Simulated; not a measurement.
# Direct or indirect: BeS (F-43m)

```cif
data_structure
_symmetry_space_group_name_H-M 'F-43m'
_symmetry_Int_Tables_number 216
_cell_length_a 4.8500
_cell_length_b 4.8500
_cell_length_c 4.8500
_cell_angle_alpha 90.000
_cell_angle_beta 90.000
_cell_angle_gamma 90.000
_cell_volume 114.08
loop_
_atom_site_label
_atom_site_type_symbol
_atom_site_symmetry_multiplicity
_atom_site_Wyckoff_symbol
_atom_site_fract_x
_atom_site_fract_y
_atom_site_fract_z
_atom_site_occupancy
S1 S 4 c 0.25000 0.25000 0.25000 1
Be1 Be 4 a 0.00000 0.00000 0.00000 1
```

Method: PBE, independent particles, without spin-orbit coupling, line width 0.15 eV (Gaussian). The band structure gives a fundamental gap of 3.11 eV. The spectrum of vertical transitions near the edge:

```
E (eV)  Im ε, E ∥ xyz
  2.64           0.00
  2.82           0.00
  3.00           0.00
  3.18           0.00
  3.36           0.00
  3.54           0.00
  3.72           0.00
  3.90           0.00
  4.08           0.00
  4.26           0.00
  4.44           0.00
  4.62           0.00
  4.80           0.00
  4.98           0.00
  5.16           0.00
  5.34           0.01
  5.52           0.54
  5.70           3.04
  5.88           6.65
  6.06          10.35
  6.24          12.52
  6.42          14.84
  6.60          18.25
  6.78          22.13
```

Q: Is the gap direct or indirect, and about where do vertical transitions set in?

A: Indirect, by the band path, whose least direct gap is 5.65 eV. The curves fit this: they stay near zero above 3.11 eV and rise only from about 5.7 eV, though a forbidden direct transition would look alike. Lines are broadened by 0.15 eV, which spreads the edge, and phonons, which would give weak absorption from the fundamental gap up, are left out.

Run times and hardware (PBE, BeS, 2 atoms, k-mesh 8×8×8, cutoff 420 eV), all on 2 threads of Arm Neoverse V1, shared host:

| run | dense mesh | wall time |
| --- | --- | --- |
| SCF and bands | – | 1.2 s |
| SCF and optical response | 11×11×11 | 9.3 s |

[Logs are printed without paths, hosts, clocks, repeated set-up lines and the standing remarks that a program may print on its own settings, such as how far it seeks lower states.]
